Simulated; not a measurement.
The system is LuFe6Ge6, space group P6/mmm.

It takes space group P6/mmm (No. 191, hexagonal). The conventional cell has a = 5.086 Å, b = 5.086 Å, c = 8.174 Å, α = 90.00°, β = 90.00°, γ = 120.00°. Nearest to Lu lie 8 Ge at 2.83 to 2.94 Å. Nearest to Fe lie 6 Ge at 2.51 to 2.66 Å and 4 Fe at 2.54 Å. Nearest to Ge lie 1 Ge at 2.52 Å and 6 Fe at 2.66 Å and 1 Lu at 2.83 Å. Ge has 6 Fe at 2.52 Å nearest. Nearest to Ge lie 6 Fe at 2.51 Å and 3 Ge at 2.94 Å and 3 Lu at 2.94 Å. Farther neighbours are not listed.

```
Lu Fe Ge
1.0
     5.08592    0.00000    0.00000
    -2.54296    4.40454    0.00000
     0.00000    0.00000    8.17403
Lu Fe Ge
1 6 6
Direct
  0.00000 0.00000 0.00000
  0.00000 0.50000 0.24940
  0.50000 0.00000 0.24940
  0.50000 0.50000 0.24940
  0.00000 0.50000 0.75060
  0.50000 0.00000 0.75060
  0.50000 0.50000 0.75060
  0.00000 0.00000 0.34569
  0.00000 0.00000 0.65431
  0.66667 0.33333 0.50000
  0.33333 0.66667 0.50000
  0.66667 0.33333 0.00000
  0.33333 0.66667 0.00000
```

Computed with an electronic-structure code: PBEsol; plane-wave spin-polarised DFT, collinear, default PAW files, self-consistent single point. Run with cutoff 420 eV, 8×8×6 k-mesh, Fermi-Dirac occupations, smearing width 0.15 eV, search for lower states off, initial order antiferro +++---, supercell matrix ([1, 0, 0], [0, 1, 0], [0, 0, 1]), start orbitals atoms, PAW set soft 2, starting moments on Fe, summing to 0 μB. Functional: PBEsol. The cell is a computed entry of a database, at its computed volume; whether it is the phase that this substance takes at low temperature was not checked, so the results belong to this structure alone. The program's own search for lower states was off in the run that this rests on.

**Question.** What does the calculation give for the site moment?

Opposed moments of equal size cancel, so the cell has no net moment. Symmetry leaves 5 kinds of site among the 13 atoms, and equivalent atoms carry values of equal size. Of the site moment by atom, the largest in size is -1.77 μB, on Fe5.

Site moment by atom:

| atom | site moment (μB) |
| --- | --- |
| Lu1 | 0.00 |
| Fe2 | 1.77 |
| Fe3 | 1.77 |
| Fe4 | 1.77 |
| Fe5 | -1.77 |
| Fe6 | -1.77 |
| Fe7 | -1.77 |
| Ge8 | -0.04 |
| Ge9 | 0.04 |
| Ge10 | 0.00 |
| Ge11 | 0.00 |
| Ge12 | 0.00 |
| Ge13 | 0.00 |

Run time: 3.5 min on 4 threads of Arm Neoverse V2, shared host (SCF, PBEsol, spin-polarised, LuFe6Ge6, 13 atoms, k-mesh 8×8×6, cutoff 420 eV).

[Logs and program files are shortened in this print: banners, set-up blocks, solver, clock and traceback lines can be left out without a mark of their own.]

[Logs are printed without paths, hosts, clocks, repeated set-up lines and the standing remarks that a program may print on its own settings, such as how far it seeks lower states.]

[Hosts, paths, dates, database ids (printed as entryN), source tags and the programs' standing remarks are cut or masked in the printed files.]

[Where a cell is said to come from a database of computed structures, the database is the Materials Project.]
